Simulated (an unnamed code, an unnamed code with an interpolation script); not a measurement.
# CsPbF3 (R3c): what limits a Wannier interpolation of GW

Aim: vary the Wannier model and the GW settings for CsPbF3 (R3c) and see what the interpolated bands lose.

Program: the unnamed code. Level of theory: maximally localised Wannier functions, LDA, plane waves, PAW; PAW set soft_1. Results are calculated unless marked as measured.

This is a report of a sequence of runs, with most program output left out.

## (1) The starting structure

Symmetry: R3c, No. 161, trigonal system. The conventional cell has a = 6.850 Å, b = 6.850 Å, c = 16.120 Å, α = 90.00°, β = 90.00°, γ = 120.00°. Cs has 12 F at 3.10 to 3.76 Å nearest. Pb has 6 F at 2.33 to 2.51 Å nearest. Nearest to F lie 2 Pb at 2.33 to 2.51 Å and 4 Cs at 3.10 to 3.76 Å. Farther neighbours and most contacts between anions are not listed.

The cell and positions come from the Crystallography Open Database and are kept as given unless a step says otherwise. Spin-orbit coupling is left out unless a step names it.

## (2) Wannier model on 8×8×8

Contents of input.yaml:

```yaml
crystal:
  lattice:
    - [3.424965, 1.9774044647, 5.3735]
    - [-3.424965, 1.9774044647, 5.3735]
    - [0.0, -3.9548089294, 5.3735]
  atoms:
    - { symbol: Cs, position: [0.2428, 0.2428, 0.2428] }
    - { symbol: Cs, position: [0.7428, 0.7428, 0.7428] }
    - { symbol: Pb, position: [0.9924, 0.9924, 0.9924] }
    - { symbol: Pb, position: [0.4924, 0.4924, 0.4924] }
    - { symbol: F, position: [0.7819, 0.6854, 0.2827] }
    - { symbol: F, position: [0.2827, 0.7819, 0.6854] }
    - { symbol: F, position: [0.6854, 0.2827, 0.7819] }
    - { symbol: F, position: [0.7827, 0.1854, 0.2819] }
    - { symbol: F, position: [0.1854, 0.2819, 0.7827] }
    - { symbol: F, position: [0.2819, 0.7827, 0.1854] }
kpoints:
  mp_grid: { grid: [4, 4, 4] }
hamiltonian:
  xc: lda
  pseudopotentials: { kind: paw, paw: { folder: soft_1 }, xc_functional: pbe }
scf:
  occupations: { method: fixed }
  n_extra_bands: 116
output:
  wannier:
    kmesh: [8, 8, 8]
    projections:
      - { species: F, l: p, shell: 2 }
      - { species: Pb, l: s, shell: 6 }
      - { species: Pb, l: p, shell: 6 }
    minimise: true
    write_hr: true
    seedname: w
    conv_tol: 1.0e-06
    max_iter: 20000
    stability_check: false
    disentanglement:
      window: [-0.02, 13.19]
      frozen_window: [-0.02, 10.19]
      conv_tol: 1.0e-08
```

Run with:

```sh
dft run input.yaml --threads 2 --pin off --max-ram 92160MiB --backend cuda --events-out ev --progress --plain --runs-dir out --devices 1 --max-vram 13GiB
```

Run time: 34 s. Hardware: 1 × NVIDIA H100 80GB HBM3 (shared by 6 runs) with 2 threads of AMD EPYC 7R13 (Zen 3), shared host; peak memory 2.6 GiB.

The run ended with an error after its SCF cycle had converged; no result of it is taken.

## (3) Wannier model on 8×8×8

input.yaml, as its differences from that of step 2:

```diff
@@ -28,2 +28,3 @@
     projections:
+      - { species: Cs, l: s, shell: 6 }
       - { species: F, l: p, shell: 2 }
@@ -38,3 +39,3 @@
     disentanglement:
-      window: [-0.02, 13.19]
+      window: [-0.02, 17.92]
       frozen_window: [-0.02, 10.19]
```

Run time: 5.3 min. Hardware: 1 × NVIDIA H100 80GB HBM3 (shared by 6 runs) with 2 threads; peak memory 2.8 GiB.

The run stopped after its SCF cycle had converged; no result of it is taken.

## (4) Wannier model on 8×8×8

Localised functions give a small Hamiltonian that interpolates between mesh points at no cost.

input.yaml, as its differences from that of step 3:

```diff
@@ -28,3 +28,3 @@
     projections:
-      - { species: Cs, l: s, shell: 6 }
+      - { species: Cs, l: p, shell: 5 }
       - { species: F, l: p, shell: 2 }
@@ -39,4 +39,4 @@
     disentanglement:
-      window: [-0.02, 17.92]
-      frozen_window: [-0.02, 10.19]
+      window: [-3.8, 12.59]
+      frozen_window: [-3.8, 9.59]
       conv_tol: 1.0e-08
```

Wall time 59 s (1 × NVIDIA H100 80GB HBM3 (shared by 6 runs) with 2 threads); peak memory 2.6 GiB; 70 s of CPU time.

Numbers from this step:

| Property | Result |
| --- | --- |
| gauge-invariant spread | 48.67 Å² |
| diagonal spread | 0.03783 Å² |
| off-diagonal spread | 3.589 Å² |
| total spread | 52.30 Å² |
| least projectability | 0.5060 |
| localisation steps | 716 |
| disentanglement steps | 178 |
| r.m.s. interpolation error | 6.77e-4 eV |
| r.m.s. error near the gap | 0.001769 eV |

Near the gap the model misses directly solved bands by 1.8 meV r.m.s. and by 22 meV at most in the window tested. This tests the starting bands, not the corrections carried with them.

Frozen up to 4.74 eV; above it the model need not follow the bands. The electronic bands at the labelled points (eV, zero at the valence-band top):

| point | band 41 | band 42 | band 43 | band 44 | band 45 | band 46 | band 47 | band 48 |
| --- | --- | --- | --- | --- | --- | --- | --- | --- |
| Γ | -2.85 | -2.85 | -2.67 | 0.00 | 3.25 | 3.25 | 3.37 | 5.44 |
| halfway | -2.90 | -2.90 | -2.49 | -0.51 | 3.73 | 3.73 | 4.04 | 4.89 |
| T | -2.95 | -2.95 | -1.60 | -1.60 | 4.74 | 4.74 | 4.75 | 4.75 |
| halfway | -2.91 | -2.91 | -1.42 | -1.42 | 4.08 | 4.08 | 4.86 | 4.86 |
| H2 | -2.87 | -2.87 | -1.23 | -1.23 | 3.78 | 3.78 | 4.97 | 4.97 |
| jump to H0 | -2.87 | -2.87 | -1.23 | -1.23 | 3.78 | 3.78 | 4.97 | 4.97 |
| halfway | -2.87 | -2.87 | -1.40 | -1.40 | 4.02 | 4.02 | 4.79 | 4.79 |
| L | -2.86 | -2.86 | -1.59 | -1.59 | 4.44 | 4.44 | 4.66 | 4.66 |
| halfway | -2.87 | -2.86 | -2.46 | -0.50 | 3.53 | 3.70 | 4.16 | 5.10 |
| Γ | -2.85 | -2.85 | -2.67 | 0.00 | 3.25 | 3.25 | 3.37 | 5.44 |
| halfway | -2.89 | -2.85 | -2.30 | -0.63 | 3.56 | 3.88 | 4.54 | 4.84 |
| S0 | -2.91 | -2.82 | -1.41 | -1.06 | 3.61 | 4.14 | 4.46 | 5.23 |
| jump to S2 | -2.91 | -2.82 | -1.41 | -1.06 | 3.61 | 4.14 | 4.46 | 5.23 |
| halfway | -2.92 | -2.80 | -1.52 | -0.77 | 3.51 | 4.08 | 4.26 | 5.51 |
| F | -2.92 | -2.79 | -1.56 | -0.67 | 3.47 | 4.10 | 4.16 | 5.62 |
| halfway | -2.91 | -2.84 | -2.34 | -0.43 | 3.61 | 3.63 | 4.36 | 4.48 |
| Γ | -2.85 | -2.85 | -2.67 | 0.00 | 3.25 | 3.25 | 3.37 | 5.44 |

The same for Kohn-Sham, solved directly:

| point | band 41 | band 42 | band 43 | band 44 | band 45 | band 46 | band 47 | band 48 |
| --- | --- | --- | --- | --- | --- | --- | --- | --- |
| Γ | -2.85 | -2.85 | -2.67 | 0.00 | 3.25 | 3.25 | 3.37 | 5.05 |
| T | -2.95 | -2.95 | -1.60 | -1.60 | 4.74 | 4.74 | 4.74 | 4.74 |
| H2 | -2.87 | -2.87 | -1.23 | -1.23 | 3.78 | 3.78 | 4.97 | 4.97 |
| H0 | -2.87 | -2.87 | -1.23 | -1.23 | 3.78 | 3.78 | 4.97 | 4.97 |
| L | -2.86 | -2.86 | -1.59 | -1.59 | 4.44 | 4.44 | 4.66 | 4.66 |
| Γ | -2.85 | -2.85 | -2.67 | 0.00 | 3.25 | 3.25 | 3.37 | 5.05 |
| S0 | -2.92 | -2.82 | -1.41 | -1.06 | 3.61 | 4.14 | 4.46 | 5.23 |
| S2 | -2.92 | -2.82 | -1.41 | -1.06 | 3.61 | 4.14 | 4.46 | 5.23 |
| F | -2.92 | -2.79 | -1.56 | -0.67 | 3.47 | 4.10 | 4.16 | 5.62 |
| Γ | -2.85 | -2.85 | -2.67 | 0.00 | 3.25 | 3.25 | 3.37 | 5.05 |

## (5) Wannier model on 4×4×4

input.yaml, as its differences from that of step 4:

```diff
@@ -26,3 +26,3 @@
   wannier:
-    kmesh: [8, 8, 8]
+    kmesh: [4, 4, 4]
     projections:
```

Elapsed: 21 s, on 1 × NVIDIA H100 80GB HBM3 (shared by 6 runs) with 2 threads; peak memory 1.2 GiB; 22 s of CPU time.

This step gave:

```yaml
gauge_invariant_spread: 43.98 Å²
diagonal_spread: 0.01279 Å²
off_diagonal_spread: 3.668 Å²
total_spread: 47.66 Å²
least_projectability: 0.6816
localisation_steps: 188
disentanglement_steps: 53
r_m_s_interpolation_error: 0.004239 eV
r_m_s_error_near_the_gap: 0.01007 eV
```

Near the gap the model misses directly solved bands by 10.1 meV r.m.s. and by 73 meV at most in the window tested. This tests the starting bands, not the corrections carried with them.

Frozen up to 4.74 eV; above it the model need not follow the bands. The electronic bands at the labelled points (eV, zero at the valence-band top; v1 is the highest filled band, c1 the lowest empty one):

| point | v4 | v3 | v2 | v1 | c1 | c2 | c3 | c4 |
| --- | --- | --- | --- | --- | --- | --- | --- | --- |
| Γ | -2.85 | -2.85 | -2.67 | 0.00 | 3.25 | 3.25 | 3.37 | 5.78 |
| halfway | -2.90 | -2.90 | -2.49 | -0.51 | 3.73 | 3.73 | 4.04 | 5.04 |
| T | -2.95 | -2.95 | -1.60 | -1.60 | 4.74 | 4.74 | 4.76 | 4.76 |
| halfway | -2.91 | -2.91 | -1.43 | -1.43 | 4.08 | 4.08 | 4.86 | 4.86 |
| H2 | -2.87 | -2.87 | -1.23 | -1.23 | 3.78 | 3.78 | 4.98 | 4.98 |
| jump to H0 | -2.87 | -2.87 | -1.23 | -1.23 | 3.78 | 3.78 | 4.98 | 4.98 |
| halfway | -2.87 | -2.87 | -1.40 | -1.40 | 4.01 | 4.01 | 4.79 | 4.79 |
| L | -2.86 | -2.86 | -1.59 | -1.59 | 4.44 | 4.44 | 4.66 | 4.66 |
| halfway | -2.87 | -2.86 | -2.46 | -0.50 | 3.53 | 3.70 | 4.16 | 5.28 |
| Γ | -2.85 | -2.85 | -2.67 | 0.00 | 3.25 | 3.25 | 3.37 | 5.78 |
| halfway | -2.89 | -2.85 | -2.30 | -0.63 | 3.56 | 3.88 | 4.61 | 4.88 |
| S0 | -2.92 | -2.82 | -1.40 | -1.05 | 3.64 | 4.15 | 4.47 | 5.23 |
| jump to S2 | -2.92 | -2.82 | -1.40 | -1.05 | 3.64 | 4.15 | 4.47 | 5.23 |
| halfway | -2.92 | -2.80 | -1.52 | -0.77 | 3.53 | 4.09 | 4.26 | 5.51 |
| F | -2.92 | -2.79 | -1.56 | -0.67 | 3.47 | 4.10 | 4.16 | 5.62 |
| halfway | -2.91 | -2.84 | -2.34 | -0.43 | 3.61 | 3.63 | 4.36 | 4.48 |
| Γ | -2.85 | -2.85 | -2.67 | 0.00 | 3.25 | 3.25 | 3.37 | 5.78 |

The same for Kohn-Sham, solved directly:

| point | v4 | v3 | v2 | v1 | c1 | c2 | c3 | c4 |
| --- | --- | --- | --- | --- | --- | --- | --- | --- |
| Γ | -2.85 | -2.85 | -2.67 | 0.00 | 3.25 | 3.25 | 3.37 | 5.05 |
| T | -2.95 | -2.95 | -1.60 | -1.60 | 4.74 | 4.74 | 4.74 | 4.74 |
| H2 | -2.87 | -2.87 | -1.23 | -1.23 | 3.78 | 3.78 | 4.97 | 4.97 |
| H0 | -2.87 | -2.87 | -1.23 | -1.23 | 3.78 | 3.78 | 4.97 | 4.97 |
| L | -2.86 | -2.86 | -1.59 | -1.59 | 4.44 | 4.44 | 4.66 | 4.66 |
| Γ | -2.85 | -2.85 | -2.67 | 0.00 | 3.25 | 3.25 | 3.37 | 5.05 |
| S0 | -2.92 | -2.82 | -1.41 | -1.06 | 3.61 | 4.14 | 4.46 | 5.23 |
| S2 | -2.92 | -2.82 | -1.41 | -1.06 | 3.61 | 4.14 | 4.46 | 5.23 |
| F | -2.92 | -2.79 | -1.56 | -0.67 | 3.47 | 4.10 | 4.16 | 5.62 |
| Γ | -2.85 | -2.85 | -2.67 | 0.00 | 3.25 | 3.25 | 3.37 | 5.05 |

## (6) A faulty Wannier input

input.yaml, as its differences from that of step 5:

```diff
@@ -39,4 +39,4 @@
     disentanglement:
-      window: [-3.8, 12.59]
-      frozen_window: [-3.8, 9.59]
+      window: [-8.65, 7.74]
+      frozen_window: [-8.65, 4.74]
       conv_tol: 1.0e-08
```

Wall time 12 s (1 × NVIDIA H100 80GB HBM3 (shared by 6 runs) with 2 threads); peak memory 1.2 GiB.

The self-consistent loop converged; the step after it was not made. The program's words: output.wannier: at mesh point 0 (counted from 0) output.wannier.disentanglement.window holds 26 states for 32 functions, beside 0 of inner shells that are left out. Raise the window's top, and output.wannier.disentanglement.top_band where it is typed. No Wannier file is written

The fault put into this input: windows typed from the Fermi level.

## (7) G0W0: 4×4×4 mesh, 734 empty bands, screening to 130 eV, PAW set soft_1 files

Now the one-shot GW correction: screening in the RPA, then the self-energy of the levels asked for.

This step: G0W0 on LDA, plane waves, PAW; PAW set soft_1.

input.yaml, the sections that differ from step 6:

```yaml
scf:
  occupations: { method: fixed }
gw:
  n_empty_bands: 734
  ecut_chi: 130.0
  qp_bands: [v26, c6]
  screening: { model: contour_deformation }
# crystal, kpoints, hamiltonian: as in step 6
# output: removed
```

The job ended after 4.2 min (1 × NVIDIA H100 80GB HBM3 (shared by 6 runs) with 2 threads; peak memory 2.6 GiB).

The G0W0 gap on the mesh is 5.199 eV.

## (8) G0W0: 2×2×2 mesh, 734 empty bands, screening to 130 eV, PAW set soft_1 files

input.yaml, as its differences from that of step 7:

```diff
@@ -17,3 +17,3 @@
 kpoints:
-  mp_grid: { grid: [4, 4, 4] }
+  mp_grid: { grid: [2, 2, 2] }
 hamiltonian:
```

Elapsed: 15 s, on 1 × NVIDIA H100 80GB HBM3 (shared by 6 runs) with 2 threads; peak memory 1.6 GiB; 18 s of CPU time.

The G0W0 gap on the mesh is 5.191 eV.

## (9) G0W0: 4×4×4 mesh, 341 empty bands, screening to 78 eV, PAW set soft_1 files

input.yaml, as its differences from that of step 8:

```diff
@@ -17,3 +17,3 @@
 kpoints:
-  mp_grid: { grid: [2, 2, 2] }
+  mp_grid: { grid: [4, 4, 4] }
 hamiltonian:
@@ -24,4 +24,4 @@
 gw:
-  n_empty_bands: 734
-  ecut_chi: 130.0
+  n_empty_bands: 341
+  ecut_chi: 78
   qp_bands: [v26, c6]
```

Elapsed: 91 s, on 1 × NVIDIA H100 80GB HBM3 (shared by 6 runs) with 2 threads; peak memory 1.8 GiB.

The G0W0 gap on the mesh is 5.107 eV.

## (10) G0W0: 4×4×4 mesh, 734 empty bands, screening to 130 eV, plasmon pole, PAW set soft_1 files

input.yaml, as its differences from that of step 9:

```diff
@@ -24,5 +24,5 @@
 gw:
-  n_empty_bands: 341
-  ecut_chi: 78
+  n_empty_bands: 734
+  ecut_chi: 130.0
   qp_bands: [v26, c6]
-  screening: { model: contour_deformation }
+  screening: { model: godby_needs }
```

Elapsed: 12 min, on 1 × NVIDIA H100 80GB HBM3 (shared by 6 runs) with 2 threads; peak memory 7.5 GiB.

The G0W0 gap on the mesh is 5.156 eV.

## (11) Interpolated results

Times are wall times on 1 × NVIDIA H100 80GB HBM3 (shared by 6 runs) with 2 threads of AMD EPYC 7R13 (Zen 3), shared host, good to a factor of about two.

| GW mesh | empty bands | cutoff (eV) | frequency | gap on mesh (eV) | gap over zone (eV) | direct gap (eV) | valence width (eV) | GW time |
| --- | --- | --- | --- | --- | --- | --- | --- | --- |
| 4×4×4 | 734 | 130 | contour deformation | 5.199 | 5.175 | 5.199 | 8.807 | 4.2 min |
| 2×2×2 | 734 | 130 | contour deformation | 5.191 | 5.151 | 5.192 | 8.765 | 15 s |
| 4×4×4 | 341 | 78 | contour deformation | 5.107 | 5.085 | 5.107 | 8.866 | 91 s |
| 4×4×4 | 734 | 130 | plasmon pole | 5.156 | 5.132 | 5.156 | 9.297 | 12 min |

## (12) What came out

- 4×4×4 mesh, 734 empty bands, screening to 130 eV, PAW set soft_1 files: 5.17 eV
- 2×2×2 mesh, 734 empty bands, screening to 130 eV, PAW set soft_1 files: 5.15 eV
- 4×4×4 mesh, 341 empty bands, screening to 78 eV, PAW set soft_1 files: 5.08 eV
- 4×4×4 mesh, 734 empty bands, screening to 130 eV, plasmon pole, PAW set soft_1 files: 5.13 eV

**Reading.** The largest change, −0.09 eV in the gap over the zone, comes with 4×4×4 mesh, 341 empty bands, screening to 78 eV, PAW set soft_1 files. The first run is a reference, not a converged one, and where a row moves several settings no single cause can be named. Rows on another GW mesh add that mesh's corrections to the bands of the one model. With 2×2×2 mesh, 734 empty bands, screening to 130 eV, PAW set soft_1 files the gap over the zone moves by −0.02 eV and that on the mesh by −0.01 eV. With 4×4×4 mesh, 341 empty bands, screening to 78 eV, PAW set soft_1 files the gap over the zone moves by −0.09 eV and that on the mesh by −0.09 eV. With 4×4×4 mesh, 734 empty bands, screening to 130 eV, plasmon pole, PAW set soft_1 files the gap over the zone moves by −0.04 eV and that on the mesh by −0.04 eV. Gaps over the zone and on the mesh differ where an edge lies off the mesh, or where a GW run starts from another density: the starting gap over the zone is 3.239 eV, on the GW meshes it is 3.254 eV and 3.251 eV. Where an edge is built on 6p states of lead, bismuth or thallium, scalar-relativistic gaps usually stand too wide, by a few tenths to over one eV. The many-body steps are scalar-relativistic: spin-orbit coupling is not in them.

[Paths, hosts, dates, memory and timing lines, banners, echoed tables and standing remarks are left out of the program output.]

[Logs are printed without paths, hosts, clocks, repeated set-up lines and the standing remarks that a program may print on its own settings, such as how far it seeks lower states.]

[Runs of the session that timed out or met a known fault of the program may be left out.]

[Hosts, paths, dates, database ids (printed as entryN), source tags and the programs' standing remarks are cut or masked in the printed files.]
